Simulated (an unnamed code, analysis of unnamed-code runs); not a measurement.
# A hop of O in SnO2 (P4_2/mnm), charge +2, part 2 of 4

Aim: the barrier of one jump in SnO2 (P4_2/mnm) at charge +2: V_O hop (2.9 Å). The model is a cell of 72 host atoms with 1 O taken out; O is the atom that moves.

unnamed code; plane-wave PAW DFT, PBEsol; nudged elastic band between two relaxed defect structures at fixed charge in a uniform background.

So far: Set-up; Relaxation of the start point, charge +2; Relaxation of the end point, charge +2.

## (4) Nudged elastic band, charge +2

5 movable images are laid between the ends on a pair-potential path, which keeps atoms from colliding in the first guess. Each image feels the true force across the path and a spring force along it. The highest image is set to climb to the top of the path.

This step: plane-wave PAW DFT, PBEsol; nudged elastic band between two relaxed defect structures at fixed charge in a uniform background.

The input, qp2.neb/input.yaml:

```yaml
crystal:
  lattice:
    - [9.53680188, 0.0, 0.0]
    - [0.0, 9.53680188, 0.0]
    - [0.0, 0.0, 9.63728464]
  atoms:
    - { symbol: Sn, position: [0.24894926, 0.25039949, 0.16586108] }
    - { symbol: Sn, position: [0.0057532, -0.00571477, -0.00039661] }
    - { symbol: O, position: [0.09690999, 0.40416937, 0.16706745] }
    - { symbol: O, position: [0.40130638, 0.0958642, 0.16794767] }
    - { symbol: O, position: [0.153815, 0.15156959, -0.00042706] }
    - { symbol: O, position: [0.34674112, 0.34726937, -0.00037706] }
    - { symbol: Sn, position: [0.24901342, 0.24947896, 0.49961642] }
    - { symbol: Sn, position: [-0.00430923, 0.00431083, 0.33098667] }
    - { symbol: O, position: [0.09388989, 0.40008409, 0.49960288] }
    - { symbol: O, position: [0.40066063, 0.09524491, 0.49963037] }
    - { symbol: O, position: [0.1531235, 0.15459913, 0.33262675] }
    - { symbol: O, position: [0.34694034, 0.3537623, 0.33556858] }
    - { symbol: Sn, position: [0.24896336, 0.2504395, 0.83334007] }
    - { symbol: Sn, position: [-0.00429109, 0.00433567, 0.66822653] }
    - { symbol: O, position: [0.09684313, 0.4041442, 0.83214431] }
    - { symbol: O, position: [0.40140103, 0.09600607, 0.83128862] }
    - { symbol: O, position: [0.15318687, 0.15456381, 0.66657979] }
    - { symbol: O, position: [0.34689247, 0.35393056, 0.66362537] }
    - { symbol: Sn, position: [0.25202004, 0.74799742, 0.16738651] }
    - { symbol: Sn, position: [-0.00033777, 0.50094728, -0.00039367] }
    - { symbol: O, position: [0.09923821, 0.90089278, 0.17065283] }
    - { symbol: O, position: [0.40558031, 0.5942765, 0.1688436] }
    - { symbol: O, position: [0.15612724, 0.65157716, -0.00040557] }
    - { symbol: O, position: [0.34858894, 0.84378986, -0.0003746] }
    - { symbol: Sn, position: [0.23348063, 0.76659246, 0.49961543] }
    - { symbol: Sn, position: [-0.00039568, 0.49900583, 0.33344643] }
    - { symbol: O, position: [0.08853115, 0.91170667, 0.49961616] }
    - { symbol: O, position: [0.16231255, 0.64699585, 0.33885948] }
    - { symbol: O, position: [0.35326147, 0.83742438, 0.33887415] }
    - { symbol: Sn, position: [0.2520445, 0.7480266, 0.83183851] }
    - { symbol: Sn, position: [-0.00038211, 0.49904503, 0.66574508] }
    - { symbol: O, position: [0.09926239, 0.90092285, 0.8285551] }
    - { symbol: O, position: [0.40562384, 0.59433099, 0.83038411] }
    - { symbol: O, position: [0.16243805, 0.64695345, 0.66037053] }
    - { symbol: O, position: [0.35322604, 0.83755001, 0.66035485] }
    - { symbol: Sn, position: [0.75421257, 0.24581746, 0.16412607] }
    - { symbol: Sn, position: [0.49908789, 0.00037601, -0.00038602] }
    - { symbol: O, position: [0.60200099, 0.39819686, 0.15612746] }
    - { symbol: O, position: [0.90502454, 0.09482938, 0.16357312] }
    - { symbol: O, position: [0.65529002, 0.14931917, -0.00039638] }
    - { symbol: O, position: [0.85086312, 0.34460205, -0.00038275] }
    - { symbol: Sn, position: [0.74980561, 0.2502234, 0.49960907] }
    - { symbol: Sn, position: [0.50099554, 0.00039884, 0.33347049] }
    - { symbol: O, position: [0.58774224, 0.41246057, 0.49960567] }
    - { symbol: O, position: [0.90073363, 0.09913861, 0.49960654] }
    - { symbol: O, position: [0.64911706, 0.15948884, 0.3330546] }
    - { symbol: O, position: [0.84076168, 0.3506716, 0.3330542] }
    - { symbol: Sn, position: [0.75421253, 0.24582103, 0.83509192] }
    - { symbol: Sn, position: [0.50103244, 0.00043191, 0.66578073] }
    - { symbol: O, position: [0.60202182, 0.39822099, 0.84309133] }
    - { symbol: O, position: [0.90504826, 0.09486332, 0.83563933] }
    - { symbol: O, position: [0.64919406, 0.1594436, 0.66616886] }
    - { symbol: O, position: [0.84069884, 0.35075978, 0.66615595] }
    - { symbol: Sn, position: [0.74960498, 0.75105902, 0.16588741] }
    - { symbol: Sn, position: [0.49807391, 0.50196589, -0.00038869] }
    - { symbol: O, position: [0.59604104, 0.90332379, 0.16707617] }
    - { symbol: O, position: [0.9039007, 0.59849469, 0.16791601] }
    - { symbol: O, position: [0.65259499, 0.65346995, -0.00039254] }
    - { symbol: O, position: [0.84859088, 0.84608497, -0.00035286] }
    - { symbol: Sn, position: [0.75051459, 0.75100518, 0.49960773] }
    - { symbol: Sn, position: [0.51328881, 0.48668248, 0.31846724] }
    - { symbol: O, position: [0.60006683, 0.90627876, 0.4996201] }
    - { symbol: O, position: [0.90464055, 0.59923079, 0.49958812] }
    - { symbol: O, position: [0.64599943, 0.65324067, 0.33558036] }
    - { symbol: O, position: [0.8455805, 0.84671432, 0.33266108] }
    - { symbol: Sn, position: [0.74963803, 0.75109034, 0.83336776] }
    - { symbol: Sn, position: [0.5133529, 0.48676287, 0.6807503] }
    - { symbol: O, position: [0.59600871, 0.90327598, 0.83215666] }
    - { symbol: O, position: [0.90401294, 0.59858593, 0.83128985] }
    - { symbol: O, position: [0.64614194, 0.65323172, 0.66366328] }
    - { symbol: O, position: [0.84560113, 0.84673077, 0.66658406] }
total_charge: 2
basis:
  ecutwfc: 420
  xc_grid: 2
hamiltonian:
  xc: pbesol
kpoints:
  mp_grid: { grid: [1, 1, 1], shift: [0.25, 0.25, 0.25] }
scf:
  occupations: { method: fixed }
  max_iter: 150
output:
  forces: true
neb:
  images: 5
  f_tol: 0.04
  climbing: true
  initial_path: idpp
  max_iterations: 45
  order_check: false
  final_atoms:
    - { symbol: Sn, position: [0.23693502, 0.23653396, 0.15185647] }
    - { symbol: Sn, position: [-0.00391817, -0.00431468, -0.00254553] }
[... 4 atom lines left out ...]
    - { symbol: Sn, position: [0.23704421, 0.236647, 0.51401138] }
[... 1 atom line left out ...]
    - { symbol: O, position: [0.10422498, 0.40315943, 0.49699955] }
[... 2 atom lines left out ...]
    - { symbol: O, position: [0.39737554, 0.58765326, 0.49385283] }
[... 5 atom lines left out ...]
    - { symbol: O, position: [0.34472316, 0.34427175, 0.66377103] }
[... 3 atom lines left out ...]
    - { symbol: O, position: [0.39704888, 0.58730248, 0.1722399] }
[... 2 atom lines left out ...]
    - { symbol: Sn, position: [0.24930355, 0.75028369, 0.49916167] }
[... 2 atom lines left out ...]
    - { symbol: O, position: [0.15031646, 0.65601686, 0.33300364] }
[... 9 atom lines left out ...]
    - { symbol: O, position: [0.58775304, 0.39671121, 0.17224167] }
[... 5 atom lines left out ...]
    - { symbol: O, position: [0.5881199, 0.39704125, 0.49385355] }
[... 16 atom lines left out ...]
    - { symbol: Sn, position: [0.51681612, 0.51643594, 0.33305046] }
[... 2 atom lines left out ...]
    - { symbol: O, position: [0.66183181, 0.66148127, 0.33297624] }
[... 2 atom lines left out ...]
    - { symbol: Sn, position: [0.49830964, 0.49790757, 0.66528219] }
[... 3 atom lines left out ...]
    - { symbol: O, position: [0.84526608, 0.84480018, 0.66898298] }
```

On the command line:

```console
$ dft run input.yaml --threads 4 --pin off --max-ram 14131MiB --backend cpu --events-out ev --progress --plain --runs-dir out
```

Numbers of over 12 decimals in the logs are rounded to 6 here.

The log of the run:

```text
[...]
Warning: neb: disabling space-group detection — the band's intermediate images generally break the endpoint symmetry, so the full k-mesh is solved, and no spatial operation symmetrises the density, except that a semilocal band can use its path's symmetry [...]
[...]
parallel-image band execution: 4 concurrent image workers
NEB image 0
Crystal: 71 atoms, lattice volume = 876.517 Å³
Basis set: ecut = 420 eV, 17113 PW (Γ), exchange–correlation on 128×128×144 points (8 copies of the dense FFT grid, shifted against one another)
Bands: 379, of which v1, the nominal top of the filled ones, is band 308 counted from 1 (307 counted from 0)
Symmetry: 1 space group operations
k-points: 1
[...]
SCF iter   1: F=—  HF=-169175.800764 eV  |F-HF|=—  |Δ(HF+E_count)|=         —  Δρ=1.33e-2  dr2=1.59e0  ethr=1.77e-3  ⟨swp⟩=4.0  Hψ=1226  notcnv=0  defer=69
[...]
SCF iter  11: F=-169175.342988 eV  HF=-169175.342988 eV  |F-HF|=7.63e-9  |Δ(HF+E_count)|=   2.44e-9  Δρ=1.01e-6  dr2=9.13e-9  ethr=1.62e-11  ⟨swp⟩=4.0  Hψ=1019  notcnv=0
SCF 1 converged in 11 iterations: F = -169175.342988 eV  dr2 = 9.13e-9
[...]
NSCF: frozen V_eff on 1 k-points
NEB image 6
SCF iter   1: F=—  HF=-169175.810412 eV  |F-HF|=—  |Δ(HF+E_count)|=         —  Δρ=1.34e-2  dr2=1.61e0  ethr=1.77e-3  ⟨swp⟩=4.0  Hψ=1229  notcnv=0  defer=69
[...]
SCF iter  11: F=-169175.352724 eV  HF=-169175.352724 eV  |F-HF|=9.43e-9  |Δ(HF+E_count)|=   9.05e-9  Δρ=9.75e-7  dr2=8.81e-9  ethr=1.62e-11  ⟨swp⟩=4.0  Hψ=1132  notcnv=0
SCF 2 converged in 11 iterations: F = -169175.352724 eV  dr2 = 8.81e-9
[...]
NEB end point (image 0): max|allowed force component| = 4.490e-3 eV/Å (the criterion of neb.relax_end_points is 1.000e-2)
NEB end point (image 6): max|allowed force component| = 3.450e-3 eV/Å (the criterion of neb.relax_end_points is 1.000e-2)
NEB image 1
SCF iter   1: F=—  HF=-169174.952829 eV  |F-HF|=—  |Δ(HF+E_count)|=         —  Δρ=1.33e-2  dr2=1.60e0  ethr=1.77e-3  ⟨swp⟩=4.0  Hψ=1230  notcnv=0  defer=69
[...]
SCF iter  11: F=-169174.494065 eV  HF=-169174.494065 eV  |F-HF|=9.72e-9  |Δ(HF+E_count)|=   6.88e-8  Δρ=1.33e-6  dr2=1.62e-8  ethr=1.62e-11  ⟨swp⟩=4.0  Hψ=1073  notcnv=0
SCF 3 converged in 11 iterations: F = -169174.494065 eV  dr2 = 1.62e-8
NEB image 2
SCF iter   1: F=—  HF=-169173.755945 eV  |F-HF|=—  |Δ(HF+E_count)|=         —  Δρ=1.35e-2  dr2=1.66e0  ethr=1.77e-3  ⟨swp⟩=4.0  Hψ=1230  notcnv=0  defer=69
[...]
SCF iter  11: F=-169173.295964 eV  HF=-169173.295964 eV  |F-HF|=1.22e-9  |Δ(HF+E_count)|=   8.01e-8  Δρ=1.74e-6  dr2=2.68e-8  ethr=1.62e-11  ⟨swp⟩=4.0  Hψ=1135  notcnv=0
SCF 4 converged in 11 iterations: F = -169173.295964 eV  dr2 = 2.68e-8
NEB image 3
SCF iter   1: F=—  HF=-169173.336855 eV  |F-HF|=—  |Δ(HF+E_count)|=         —  Δρ=1.38e-2  dr2=1.73e0  ethr=1.77e-3  ⟨swp⟩=4.0  Hψ=1228  notcnv=0  defer=69
[...]
SCF iter  10: F=-169172.867864 eV  HF=-169172.867863 eV  |F-HF|=4.32e-8  |Δ(HF+E_count)|=   3.93e-7  Δρ=3.40e-6  dr2=9.93e-8  ethr=1.62e-11  ⟨swp⟩=3.0  Hψ=1221  notcnv=0
SCF 5 converged in 10 iterations: F = -169172.867864 eV  dr2 = 9.93e-8
NEB image 4
SCF iter   1: F=—  HF=-169173.880115 eV  |F-HF|=—  |Δ(HF+E_count)|=         —  Δρ=1.35e-2  dr2=1.65e0  ethr=1.77e-3  ⟨swp⟩=4.0  Hψ=1229  notcnv=0  defer=69
[...]
SCF iter  10: F=-169173.416103 eV  HF=-169173.416103 eV  |F-HF|=7.35e-8  |Δ(HF+E_count)|=   4.49e-8  Δρ=3.37e-6  dr2=9.06e-8  ethr=1.62e-11  ⟨swp⟩=3.0  Hψ=1483  notcnv=0
SCF 6 converged in 10 iterations: F = -169173.416103 eV  dr2 = 9.06e-8
NEB image 5
SCF iter   1: F=—  HF=-169175.061290 eV  |F-HF|=—  |Δ(HF+E_count)|=         —  Δρ=1.33e-2  dr2=1.61e0  ethr=1.77e-3  ⟨swp⟩=4.0  Hψ=1229  notcnv=0  defer=69
[...]
SCF iter  11: F=-169174.601103 eV  HF=-169174.601103 eV  |F-HF|=1.17e-8  |Δ(HF+E_count)|=   8.43e-8  Δρ=1.37e-6  dr2=1.73e-8  ethr=1.62e-11  ⟨swp⟩=4.0  Hψ=1072  notcnv=0
SCF 7 converged in 11 iterations: F = -169174.601103 eV  dr2 = 1.73e-8
NEB iter   1: max|band force component| = 2.784e0 eV/Å  barrier→ = 2.4751 eV  barrier← = 2.4849 eV  Δτ_max = 0.1997 Å  (75 SCF iters)
NEB image 1
[...]
SCF iter  10: F=-169174.934731 eV  HF=-169174.934731 eV  |F-HF|=2.97e-8  |Δ(HF+E_count)|=   1.35e-7  Δρ=2.92e-6  dr2=6.71e-8  ethr=1.62e-11  ⟨swp⟩=4.0  Hψ=1140  notcnv=0
SCF 8 converged in 10 iterations: F = -169174.934731 eV  dr2 = 6.71e-8
NEB image 2
[...]
SCF iter  11: F=-169174.193693 eV  HF=-169174.193693 eV  |F-HF|=9.52e-9  |Δ(HF+E_count)|=  8.44e-10  Δρ=1.10e-6  dr2=1.14e-8  ethr=1.62e-11  ⟨swp⟩=4.0  Hψ=1003  notcnv=0
SCF 9 converged in 11 iterations: F = -169174.193693 eV  dr2 = 1.14e-8
NEB image 3
[...]
SCF iter  11: F=-169173.784224 eV  HF=-169173.784224 eV  |F-HF|=5.70e-9  |Δ(HF+E_count)|=   1.14e-8  Δρ=9.04e-7  dr2=6.56e-9  ethr=1.62e-11  ⟨swp⟩=4.0  Hψ=1134  notcnv=0
SCF 10 converged in 11 iterations: F = -169173.784224 eV  dr2 = 6.56e-9
NEB image 4
[...]
SCF iter  10: F=-169174.153118 eV  HF=-169174.153118 eV  |F-HF|=2.09e-8  |Δ(HF+E_count)|=   9.94e-8  Δρ=3.27e-6  dr2=8.60e-8  ethr=1.62e-11  ⟨swp⟩=5.0  Hψ=1188  notcnv=0
SCF 11 converged in 10 iterations: F = -169174.153118 eV  dr2 = 8.60e-8
NEB image 5
[...]
SCF iter  10: F=-169174.994698 eV  HF=-169174.994698 eV  |F-HF|=4.54e-9  |Δ(HF+E_count)|=   9.16e-8  Δρ=2.59e-6  dr2=5.33e-8  ethr=1.62e-11  ⟨swp⟩=4.0  Hψ=1140  notcnv=0
SCF 12 converged in 10 iterations: F = -169174.994698 eV  dr2 = 5.33e-8
NEB iter   2: max|band force component| = 1.041e0 eV/Å  barrier→ = 1.5588 eV  barrier← = 1.5685 eV  Δτ_max = 0.1996 Å  (52 SCF iters)
NEB image 1
[...]
SCF iter   9: F=-169174.952439 eV  HF=-169174.952439 eV  |F-HF|=4.69e-9  |Δ(HF+E_count)|=   5.57e-8  Δρ=1.17e-6  dr2=1.09e-8  ethr=1.62e-11  ⟨swp⟩=3.0  Hψ=1295  notcnv=0
SCF 13 converged in 9 iterations: F = -169174.952439 eV  dr2 = 1.09e-8
NEB image 2
[...]
SCF iter   9: F=-169174.263176 eV  HF=-169174.263176 eV  |F-HF|=2.33e-9  |Δ(HF+E_count)|=   8.84e-8  Δρ=2.88e-6  dr2=6.92e-8  ethr=1.62e-11  ⟨swp⟩=3.0  Hψ=1361  notcnv=0
SCF 14 converged in 9 iterations: F = -169174.263176 eV  dr2 = 6.92e-8
NEB image 3
[...]
SCF iter   9: F=-169174.014059 eV  HF=-169174.014059 eV  |F-HF|=2.56e-8  |Δ(HF+E_count)|=   1.69e-7  Δρ=3.17e-6  dr2=8.54e-8  ethr=1.62e-11  ⟨swp⟩=3.0  Hψ=1521  notcnv=0
[...]
NEB image 4
[...]
SCF iter   7: F=-169174.390303 eV  HF=-169174.390303 eV  |F-HF|=1.71e-8  |Δ(HF+E_count)|=   5.30e-9  Δρ=2.90e-6  dr2=7.63e-8  ethr=1.62e-11  ⟨swp⟩=3.0  Hψ=1261  notcnv=0
SCF 42 converged in 7 iterations: F = -169174.390303 eV  dr2 = 7.63e-8
NEB image 5
[...]
SCF iter   7: F=-169175.104729 eV  HF=-169175.104729 eV  |F-HF|=5.38e-9  |Δ(HF+E_count)|=   2.61e-8  Δρ=1.34e-6  dr2=1.41e-8  ethr=1.62e-11  ⟨swp⟩=4.0  Hψ=1110  notcnv=0
SCF 43 converged in 7 iterations: F = -169175.104729 eV  dr2 = 1.41e-8
NEB image 1
[...]
NEB image 2
[...]
NEB image 4
[...]
NEB image 5
[...]
NEB image 3
[...]
the band table was solved once a step of the walk had ended and its energy, with any forces and stress, was formed, with the checks that follow a solve (1614 applications of the Hamiltonian). They found nothing against the state; [...]
NEB iter   9: max|band force component| = 2.760e-2 eV/Å  barrier→ = 1.2621 eV  barrier← = 1.2718 eV  CI = image 3  Δτ_max = 0.0000 Å  (33 SCF iters)
SCF converged after 6 iterations
Free energy (F): -169174.080913 eV
[...]
Internal energy: -169174.080913 eV  (E = F + TS)
E sigma→0 (E₀):  -169174.080913 eV
Fermi energy:    8.836328 eV
[...]
--- Forces (eV/Å), atoms counted from 1 ---
  atom   1  Sn    -0.00020019    -0.00191417    -0.00248086
  atom   2  Sn     0.00253730     0.00041271    -0.00180984
  [... 4 atoms left out ...]
  atom   7  Sn    -0.00017936    -0.00418958    -0.00142578
  [... 1 atom left out ...]
  atom   9  O     -0.00210568     0.00179980    -0.00047753
  [... 2 atoms left out ...]
  atom  12  O      0.00117115     0.00142906    -0.00197168
  [... 5 atoms left out ...]
  atom  18  O      0.00064502     0.00395576     0.00559358
  [... 3 atoms left out ...]
  atom  22  O     -0.00201004     0.00276937     0.00572055
  [... 5 atoms left out ...]
  atom  28  O     -0.00126438     0.00052333    -0.00071988
  [... 15 atoms left out ...]
  atom  44  O      0.00013026     0.00636206    -0.00253137
  [... 16 atoms left out ...]
  atom  61  Sn    -0.00576002    -0.00344207    -0.00385940
  [... 2 atoms left out ...]
  atom  64  O      0.00513553     0.00532140    -0.00006285
  [... 2 atoms left out ...]
  atom  67  Sn    -0.00158480    -0.00645928     0.00167350
  [... 4 atoms left out ...]
  max |Σ_I F_I| component: 5.84e-5 eV/Å
--- Band table (eV) ---
[...]
this run last wrote the band of iteration 9 to <dir>; this run last wrote the band within `neb.f_tol` of iteration 7 to <dir>
--- NEB band (7 images, 9 band iterations, 373 SCF iterations) ---
  forward barrier  = 1.262075 eV
  backward barrier = 1.271812 eV
  climbing image's point = of an order that was not read
  energies are F+E_penalty+E_count in eV, relative to image 0
  image     s (Å)  Δ vs image 0  max|band force component| (eV/Å)
      0    0.0000      0.000000                                 —
      1    0.5686      0.436983                          1.321e-2
      2    1.1373      1.043361                          1.546e-2
  *   3    1.7060      1.262075                          1.005e-2
      4    2.2395      0.952685                          2.760e-2
      5    2.7732      0.238259                          1.053e-2
      6    3.3071     -0.009737                                 —
  climbing-image geometry (image 3):
  cell:  # Å, volume = 876.5167 Å³
    - [9.53680188, 0.0, 0.0]
    - [0.0, 9.53680188, 0.0]
    - [0.0, 0.0, 9.63728464]
  atoms:
    - { symbol: Sn, position: [0.236462, 0.239102, 0.153774] }
    - { symbol: Sn, position: [4.342871254160215e-5, -0.010368, -0.002455] }
    - { symbol: O, position: [0.103442, 0.406743, 0.168648] }
    - { symbol: O, position: [0.400571, 0.100273, 0.168636] }
    - { symbol: O, position: [0.146440, 0.147080, -0.007503] }
    - { symbol: O, position: [0.343988, 0.342078, 0.001298] }
    - { symbol: Sn, position: [0.254812, 0.267561, 0.506561] }
    - { symbol: Sn, position: [0.000902, 0.003775, 0.331293] }
    - { symbol: O, position: [0.086098, 0.398976, 0.501132] }
    - { symbol: O, position: [0.404258, 0.108171, 0.496100] }
    - { symbol: O, position: [0.165245, 0.168698, 0.336514] }
    - { symbol: O, position: [0.351389, 0.466916, 0.442513] }
    - { symbol: Sn, position: [0.246136, 0.246946, 0.832944] }
    - { symbol: Sn, position: [-0.000244, 0.003723, 0.667128] }
    - { symbol: O, position: [0.097078, 0.405068, 0.833409] }
    - { symbol: O, position: [0.397920, 0.090962, 0.833152] }
    - { symbol: O, position: [0.153396, 0.156987, 0.663492] }
    - { symbol: O, position: [0.355988, 0.340396, 0.679219] }
    - { symbol: Sn, position: [0.252729, 0.746550, 0.165565] }
    - { symbol: Sn, position: [-0.000699, 0.501458, -0.000480] }
    - { symbol: O, position: [0.105965, 0.908690, 0.168508] }
    - { symbol: O, position: [0.402434, 0.589542, 0.166869] }
    - { symbol: O, position: [0.153155, 0.654371, -0.001940] }
    - { symbol: O, position: [0.349863, 0.842748, -0.000755] }
    - { symbol: Sn, position: [0.235050, 0.756298, 0.496938] }
    - { symbol: Sn, position: [-0.003052, 0.500253, 0.333738] }
    - { symbol: O, position: [0.095734, 0.911641, 0.498166] }
    - { symbol: O, position: [0.146211, 0.658234, 0.331846] }
    - { symbol: O, position: [0.354678, 0.834371, 0.338035] }
    - { symbol: Sn, position: [0.254026, 0.747583, 0.830040] }
    - { symbol: Sn, position: [-0.004003, 0.500009, 0.667505] }
    - { symbol: O, position: [0.100355, 0.900393, 0.828247] }
    - { symbol: O, position: [0.404788, 0.591789, 0.827462] }
    - { symbol: O, position: [0.159074, 0.646708, 0.661329] }
    - { symbol: O, position: [0.351853, 0.838097, 0.656959] }
    - { symbol: Sn, position: [0.752702, 0.245530, 0.165711] }
    - { symbol: Sn, position: [0.499802, -0.000701, -0.001109] }
    - { symbol: O, position: [0.591491, 0.392722, 0.163989] }
    - { symbol: O, position: [0.910629, 0.097876, 0.164464] }
    - { symbol: O, position: [0.654982, 0.149505, 0.000225] }
    - { symbol: O, position: [0.849564, 0.345014, 0.001717] }
    - { symbol: Sn, position: [0.753904, 0.248164, 0.500309] }
    - { symbol: Sn, position: [0.499744, 0.000984, 0.333936] }
    - { symbol: O, position: [0.612827, 0.412101, 0.500091] }
    - { symbol: O, position: [0.905170, 0.097502, 0.497839] }
    - { symbol: O, position: [0.652775, 0.154966, 0.333333] }
    - { symbol: O, position: [0.845638, 0.346930, 0.330924] }
    - { symbol: Sn, position: [0.753518, 0.246379, 0.835226] }
    - { symbol: Sn, position: [0.498658, 0.002948, 0.664835] }
    - { symbol: O, position: [0.602637, 0.401294, 0.839283] }
    - { symbol: O, position: [0.903814, 0.092836, 0.834418] }
    - { symbol: O, position: [0.651371, 0.156493, 0.666901] }
    - { symbol: O, position: [0.847426, 0.344332, 0.668959] }
    - { symbol: Sn, position: [0.749549, 0.752319, 0.165155] }
    - { symbol: Sn, position: [0.496726, 0.498363, -0.001440] }
    - { symbol: O, position: [0.595022, 0.904965, 0.166888] }
    - { symbol: O, position: [0.900893, 0.595944, 0.166623] }
    - { symbol: O, position: [0.650077, 0.652471, 0.001232] }
    - { symbol: O, position: [0.845380, 0.843985, -0.001796] }
    - { symbol: Sn, position: [0.752938, 0.755988, 0.500193] }
    - { symbol: Sn, position: [0.518795, 0.499229, 0.326571] }
    - { symbol: O, position: [0.598546, 0.908452, 0.499780] }
    - { symbol: O, position: [0.901873, 0.599523, 0.500292] }
    - { symbol: O, position: [0.649327, 0.661672, 0.335001] }
    - { symbol: O, position: [0.848272, 0.848906, 0.330778] }
    - { symbol: Sn, position: [0.744243, 0.748033, 0.831405] }
    - { symbol: Sn, position: [0.510207, 0.485311, 0.670449] }
    - { symbol: O, position: [0.595015, 0.902981, 0.830859] }
    - { symbol: O, position: [0.900083, 0.597734, 0.832391] }
    - { symbol: O, position: [0.642879, 0.655446, 0.659916] }
    - { symbol: O, position: [0.847124, 0.846882, 0.667900] }
```

Elapsed: 22 min, on 4 threads of Arm Neoverse V1, shared host; peak memory 6.5 GiB.

Images along the path:

| image | path (Å) | energy (eV) | O12: x, y, z (Å) |
| --- | --- | --- | --- |
| 0 | 0.000 | 0.0000 | 3.309, 3.374, 3.234 |
| 1 | 0.569 | 0.4370 | 3.206, 3.754, 3.496 |
| 2 | 1.137 | 1.0434 | 3.237, 4.113, 3.876 |
| 3 | 1.706 | 1.2621 | 3.351, 4.453, 4.265 |
| 4 | 2.240 | 0.9527 | 3.466, 4.856, 4.504 |
| 5 | 2.773 | 0.2383 | 3.598, 5.268, 4.663 |
| 6 | 3.307 | -0.0097 | 3.790, 5.604, 4.759 |

Read from the output:

```
free energy      : -169174.0809 eV
barrier forward  : 1.262 eV
barrier backward : 1.272 eV
end less start   : -0.009737 eV
hop length       : 2.745 Å
```

(Continued in part 3 of 4.)

[Logs are printed without paths, hosts, clocks, repeated set-up lines and the standing remarks that a program may print on its own settings, such as how far it seeks lower states.]

[Hosts, paths, dates, database ids (printed as entryN), source tags and the programs' standing remarks are cut or masked in the printed files.]
